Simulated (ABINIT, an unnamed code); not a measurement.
# How the form of the self-energy moves the gap of AlHO2 (Pmn2_1), part 2 of 2

Aim: compare treatments of exchange, screening and correlation for the gap of AlHO2 (Pmn2_1).

ABINIT 10.8.3; LDA and many-body steps on it, plane waves. Known limits of the many-body steps: not at the basis limit; coarse k mesh.

So far. Step 5 (G0W0, von der Linden-Horsch plasmon pole): Against G0W0 in ABINIT (4×2×2 mesh, 53 bands, screening to 114.3 eV, Godby-Needs plasmon pole), the gap moves by +0.077 eV. Step 6 (G0W0, Hybertsen-Louie plasmon pole): Against G0W0 in ABINIT (4×2×2 mesh, 53 bands, screening to 114.3 eV, Godby-Needs plasmon pole), the gap moves by +0.136 eV.

## 7. One-shot COHSEX

This step: one-shot COHSEX on LDA, plane waves, norm-conserving pseudopotentials.

Contents of run.abi:

```
acell 3*1.0 Angstrom
rprim 
  2.832030000000 0.000000000000 0.000000000000
  0.000000000000 4.224170000000 0.000000000000
  0.000000000000 0.000000000000 4.712470000000
ntypat 3
znucl 13 1 8
natom 8
typat 1 1 2 2 3 3 3 3
xred 
  0.000000000000 0.725100000000 0.000000000000
  0.500000000000 0.274900000000 0.500000000000
  0.000000000000 0.800200000000 0.483400000000
  0.500000000000 0.199800000000 0.983400000000
  0.000000000000 0.501300000000 0.656000000000
  0.500000000000 0.498700000000 0.156000000000
  0.000000000000 0.000800000000 0.353000000000
  0.500000000000 0.999200000000 0.853000000000
pp_dirpath "pseudos"
pseudos "Al.upf, H.upf, O.upf"
ecut 36
ngkpt 4 2 2
nshiftk 1
shiftk 0 0 0
kptopt 1
chksymbreak 0
istwfk *1
occopt 1
irdwfk 1
optdriver 4
nband 53
gwcalctyp 7
ecutsigx 36
symsigma 1
nkptgw 1
kptgw 
  0.0000000000 0.0000000000 0.0000000000
bdgw 
  15 18
ecuteps 4.2
irdscr 1
indata_prefix "in"
outdata_prefix "out"
tmpdata_prefix "tmp"
```

Run with:

```sh
OMP_NUM_THREADS=1 mpirun -n 4 abinit run.abi > log
```

What it wrote:

```text
.Version 10.8.3 of ABINIT. v10.8.2 released Aug 2026.

 Symmetries : space group Pm n 2_1 (# 31); Bravais oP (primitive ortho.)
[... echo of the input left out ...]
== DATASET  1 ==================================================================
-   mpi_nproc: 4, omp_nthreads: 1 (-1 if OMP is not activated)

--- !DatasetInfo
iteration_state: {dtset: 1, }
dimensions: {natom: 8, nkpt: 12, mband: 53, nsppol: 1, nspinor: 1, nspden: 1, mpw: 3944, }
cutoff_energies: {ecut:  36.0, pawecutdg:  -1.0, }
[...]
16   4.487 -20.268 -25.746   2.635   1.000   0.000 -23.111  -2.844   1.644
       17  10.499 -14.157  -8.890  -4.376   1.000   0.000 -13.266   0.891  11.390
       18  13.455 -10.364  -4.654  -4.832   1.000   0.000  -9.486   0.878  14.333

== END DATASET(S) ==============================================================
================================================================================

 -outvars: echo values of variables after computation  --------
           etotal      0.0000000000E+00
            nband          53
             nkpt          12
          spgroup          31
 [... the other variables as echoed above ...]

 Calculation completed.
```

This step gave:

- quasiparticle gap on the points computed: 9.746 eV
- starting gap on the mesh: 6.011 eV
- k of the valence top: 0, 0, 0
- k of the conduction bottom: 0, 0, 0
- least direct quasiparticle gap on the computed points: 9.746 eV

Against G0W0 in ABINIT (4×2×2 mesh, 53 bands, screening to 114.3 eV, Godby-Needs plasmon pole), the gap moves by +1.249 eV.

## 8. One-shot Hartree-Fock

This step: one-shot Hartree-Fock on LDA, plane waves, norm-conserving pseudopotentials.

run.abi, as its differences from that of step 7:

```diff
@@ -30,4 +30,4 @@
 optdriver 4
-nband 53
-gwcalctyp 7
+nband 20
+gwcalctyp 5
 ecutsigx 36
@@ -39,4 +39,4 @@
   15 18
-ecuteps 4.2
-irdscr 1
+ixc_sigma 40
+fftgw 31
 indata_prefix "in"
```

What it wrote:

```text
.Version 10.8.3 of ABINIT. v10.8.2 released Aug 2026.

 Symmetries : space group Pm n 2_1 (# 31); Bravais oP (primitive ortho.)
[... echo of the input left out ...]
== DATASET  1 ==================================================================
-   mpi_nproc: 4, omp_nthreads: 1 (-1 if OMP is not activated)

--- !DatasetInfo
iteration_state: {dtset: 1, }
dimensions: {natom: 8, nkpt: 12, mband: 20, nsppol: 1, nspinor: 1, nspden: 1, mpw: 3944, }
cutoff_energies: {ecut:  36.0, pawecutdg:  -1.0, }
[...]
16   4.487 -20.268 -25.746   0.000   1.000   0.000 -25.746  -5.478  -0.991
       17  10.499 -14.157  -8.890   0.000   1.000   0.000  -8.890   5.267  15.766
       18  13.455 -10.364  -4.654   0.000   1.000   0.000  -4.654   5.710  19.165

== END DATASET(S) ==============================================================
================================================================================

 -outvars: echo values of variables after computation  --------
           etotal      0.0000000000E+00
            nband          20
             nkpt          12
          spgroup          31
 [... the other variables as echoed above ...]

 Calculation completed.
```

Numbers from this step:

```yaml
quasiparticle_gap_on_the_points_computed: 16.76 eV
starting_gap_on_the_mesh: 6.011 eV
k_of_the_valence_top: 0, 0, 0
k_of_the_conduction_bottom: 0, 0, 0
least_direct_quasiparticle_gap_on_the_computed_points: 16.76 eV
```

Against G0W0 in ABINIT (4×2×2 mesh, 53 bands, screening to 114.3 eV, Godby-Needs plasmon pole), the gap moves by +8.260 eV.

## 9. Screening, 4×2×2 mesh, 53 bands, screening to 114.3 eV

This step: RPA screening on LDA, plane waves, norm-conserving pseudopotentials.

run.abi, as its differences from that of step 8:

```diff
@@ -29,14 +29,14 @@
 irdwfk 1
-optdriver 4
-nband 20
-gwcalctyp 5
-ecutsigx 36
-symsigma 1
-nkptgw 1
-kptgw 
-  0.0000000000 0.0000000000 0.0000000000
-bdgw 
-  15 18
-ixc_sigma 40
-fftgw 31
+optdriver 3
+nband 53
+ecuteps 4.2
+inclvkb 2
+awtr 1
+symchi 1
+gwcalctyp 2
+nfreqre 16
+freqremax 40 eV
+nfreqim 8
+spmeth 1
+nomegasf 120
 indata_prefix "in"
```

What it wrote:

```text
.Version 10.8.3 of ABINIT. v10.8.2 released Aug 2026.

 Symmetries : space group Pm n 2_1 (# 31); Bravais oP (primitive ortho.)
[... echo of the input left out ...]
== DATASET  1 ==================================================================
-   mpi_nproc: 4, omp_nthreads: 1 (-1 if OMP is not activated)

--- !DatasetInfo
iteration_state: {dtset: 1, }
dimensions: {natom: 8, nkpt: 12, mband: 53, nsppol: 1, nspinor: 1, nspden: 1, mpw: 3944, }
cutoff_energies: {ecut:  36.0, pawecutdg:  -1.0, }
electrons: {nelect:   3.20000000E+01, charge:   0.00000000E+00, occopt:   1.00000000E+00, tsmear:   1.00000000E-02, }

 SCREENING: Calculation of the susceptibility and dielectric matrices

 Based on a program developped by R.W. Godby, V. Olevano, G. Onida, and L. Reining.
 Incorporated in ABINIT by V. Olevano, G.-M. Rignanese, and M. Torrent.
.Using double precision arithmetic ; gwpc =  8

[... cell and pseudopotentials left out ...]
--------------------------------------------------------------------------------

 ==== K-mesh for the wavefunctions ====
 Number of points in the irreducible wedge :    12
[... list of points left out ...]
 Together with  4 symmetry operations and time-reversal symmetry
 yields    16 points in the full Brillouin Zone.

 ==== Q-mesh for the screening function ====
 Number of points in the irreducible wedge :    12
[... list of points left out ...]
 Together with  4 symmetry operations and time-reversal symmetry
 yields    16 points in the full Brillouin Zone.

 setmesh: FFT mesh size selected  =    20x   30x   36
          total number of points  =        21600

 vcoul_init : cutoff-mode = AUXILIARY_FUNCTION
 q-points for optical limit:   1
     1)      0.000010    0.000020    0.000030

- screening: taking advantage of time-reversal symmetry
- Maximum band index for partially occupied states nbvw = 16
- Remaining bands to be divided among processors   nbcw = 37
- Number of bands treated by each node ~9

 Number of electrons calculated from density =   32.0000; Expected =   32.0000
 average of density, n =  0.084113
 r_s =    1.4158
 omega_plasma =   27.9762 [eV]

 calculating chi0 at frequencies [eV] :
  1    0.000000E+00    0.000000E+00
  2    2.666667E+00    0.000000E+00
  3    5.333333E+00    0.000000E+00
[...]
23    0.000000E+00    7.125045E+01
 24    0.000000E+00    1.003214E+02

--------------------------------------------------------------------------------
  q-point number  1        q = ( 0.000000, 0.000000, 0.000000) [r.l.u.]
--------------------------------------------------------------------------------
[... chi0 elements left out ...]
  [... further frequencies ...]

 No. of calculated frequencies >  15, stop printing
 For q-point:  0.000010 0.000020 0.000030
  dielectric constant =   3.1361
  dielectric constant without local fields =   3.3225

  Average fulfillment of the sum rule on Im[epsilon] for q-point    1 :     39.13  [%]
[... wings left out ...]
  q-point number  2        q = ( 0.250000, 0.000000, 0.000000) [r.l.u.]
--------------------------------------------------------------------------------
[... chi0 elements left out ...]
  [... further frequencies ...]

 No. of calculated frequencies >  15, stop printing
  Average fulfillment of the sum rule on Im[epsilon] for q-point    2 :     51.23  [%]

 [... 10 further q-points ...]
```

Numbers from this step:

- ε∞ with local fields, on this mesh, along the program's q direction: 3.136
- the same without local fields: 3.322
- plasma frequency: 27.98 eV
- plane waves in the screening matrix: 163

## 10. G0W0, contour deformation

This step: G0W0 on LDA, plane waves, norm-conserving pseudopotentials.

run.abi, as its differences from that of step 9:

```diff
@@ -29,14 +29,14 @@
 irdwfk 1
-optdriver 3
+optdriver 4
 nband 53
+gwcalctyp 2
+ecutsigx 36
+symsigma 1
+nkptgw 1
+kptgw 
+  0.0000000000 0.0000000000 0.0000000000
+bdgw 
+  15 18
 ecuteps 4.2
-inclvkb 2
-awtr 1
-symchi 1
-gwcalctyp 2
-nfreqre 16
-freqremax 40 eV
-nfreqim 8
-spmeth 1
-nomegasf 120
+irdscr 1
 indata_prefix "in"
```

What it wrote:

```text
.Version 10.8.3 of ABINIT. v10.8.2 released Aug 2026.

 Symmetries : space group Pm n 2_1 (# 31); Bravais oP (primitive ortho.)
[... echo of the input left out ...]
== DATASET  1 ==================================================================
-   mpi_nproc: 4, omp_nthreads: 1 (-1 if OMP is not activated)

--- !DatasetInfo
iteration_state: {dtset: 1, }
dimensions: {natom: 8, nkpt: 12, mband: 53, nsppol: 1, nspinor: 1, nspden: 1, mpw: 3944, }
cutoff_energies: {ecut:  36.0, pawecutdg:  -1.0, }
[...]
16   4.487 -20.268 -25.746   4.640   0.813  -0.229 -20.949  -0.682   3.806
[...]
18  13.455 -10.364  -4.654  -3.417   0.869  -0.151  -8.372   1.992  15.447
       18   0.000   0.000   0.000  -0.000   0.000   0.000  -0.000  -0.000  -0.000

== END DATASET(S) ==============================================================
================================================================================

 -outvars: echo values of variables after computation  --------
           etotal      0.0000000000E+00
            nband          53
             nkpt          12
          spgroup          31
 [... the other variables as echoed above ...]

 Calculation completed.
```

This step gave:

```
G0W0 gap on the points computed              : 8.511 eV
starting gap on the mesh                     : 6.011 eV
k of the valence top                         : 0, 0, 0
k of the conduction bottom                   : 0, 0, 0
least direct G0W0 gap on the computed points : 8.511 eV
```

Against G0W0 in ABINIT (4×2×2 mesh, 53 bands, screening to 114.3 eV, Godby-Needs plasmon pole), the gap moves by +0.014 eV.

## 11. The runs together

```
                                     run   mesh  bands  screening cutoff (eV)  DFT gap (eV)  gap on the mesh (eV)  direct (eV)  ε∞ used
          G0W0, Godby-Needs plasmon pole  4×2×2     53                  114.3         6.011                 8.497        8.497     3.12
G0W0, von der Linden-Horsch plasmon pole  4×2×2     53                  114.3         6.011                 8.574        8.574     3.12
      G0W0, Hybertsen-Louie plasmon pole  4×2×2     53                  114.3         6.011                 8.633        8.633     3.12
                         one-shot COHSEX  4×2×2     53                  114.3         6.011                 9.746        9.746     3.12
                   one-shot Hartree-Fock  4×2×2      -                      -         6.011                16.757       16.757        -
               G0W0, contour deformation  4×2×2     53                  114.3         6.011                 8.511        8.511     3.14
```

## 12. Outcome

```json
{
  "G0W0, Godby-Needs plasmon pole": "8.497 eV",
  "G0W0, von der Linden-Horsch plasmon pole": "8.574 eV",
  "G0W0, Hybertsen-Louie plasmon pole": "8.633 eV",
  "one-shot COHSEX": "9.746 eV",
  "one-shot Hartree-Fock": "16.757 eV",
  "G0W0, contour deformation": "8.511 eV",
  "known limits": "not at the basis limit; coarse k mesh"
}
```

**Reading.** G0W0, von der Linden-Horsch plasmon pole: +0.077 eV against G0W0, Godby-Needs plasmon pole. G0W0, Hybertsen-Louie plasmon pole: +0.136 eV against G0W0, Godby-Needs plasmon pole. One-shot COHSEX: +1.249 eV against G0W0, Godby-Needs plasmon pole. One-shot Hartree-Fock: +8.260 eV against G0W0, Godby-Needs plasmon pole. G0W0, contour deformation: +0.014 eV against G0W0, Godby-Needs plasmon pole. Bare exchange alone opens the gap to 16.76 eV; against G0W0, correlation takes back 8.26 eV. Static COHSEX lies above G0W0: it lacks the factor Z and overstates the Coulomb hole of the filled states. Bands and cutoff are finite, so the gap is not at the basis limit. The miss can reach some tenths of an eV and take either sign; the mesh is an error of its own. In the G0W0 runs levels were corrected at 1 k point alone, so a gap called «on the mesh» is the least over those, and an edge elsewhere would be missed. The 4×2×2 mesh is coarse for this cell, which bears on the long-range parts of exchange and screening.

[Paths, hosts, dates, memory and timing lines, banners, echoed tables and standing remarks are left out of the program output.]

[Logs are printed without paths, hosts, clocks, repeated set-up lines and the standing remarks that a program may print on its own settings, such as how far it seeks lower states.]

[Runs of the session that timed out or met a known fault of the program may be left out.]

[Hosts, paths, dates, database ids (printed as entryN), source tags and the programs' standing remarks are cut or masked in the printed files.]

[G0W0 gaps are taken among the corrected bands and points alone; a level outside them can change the order at an edge.]

[Where the unnamed code stands beside ABINIT at settings called matched, ABINIT's density can come from a denser mesh and the files from another edition; pairs whose starting gaps differed by over 0.03 eV were left out, so agreement reads better than it is.]
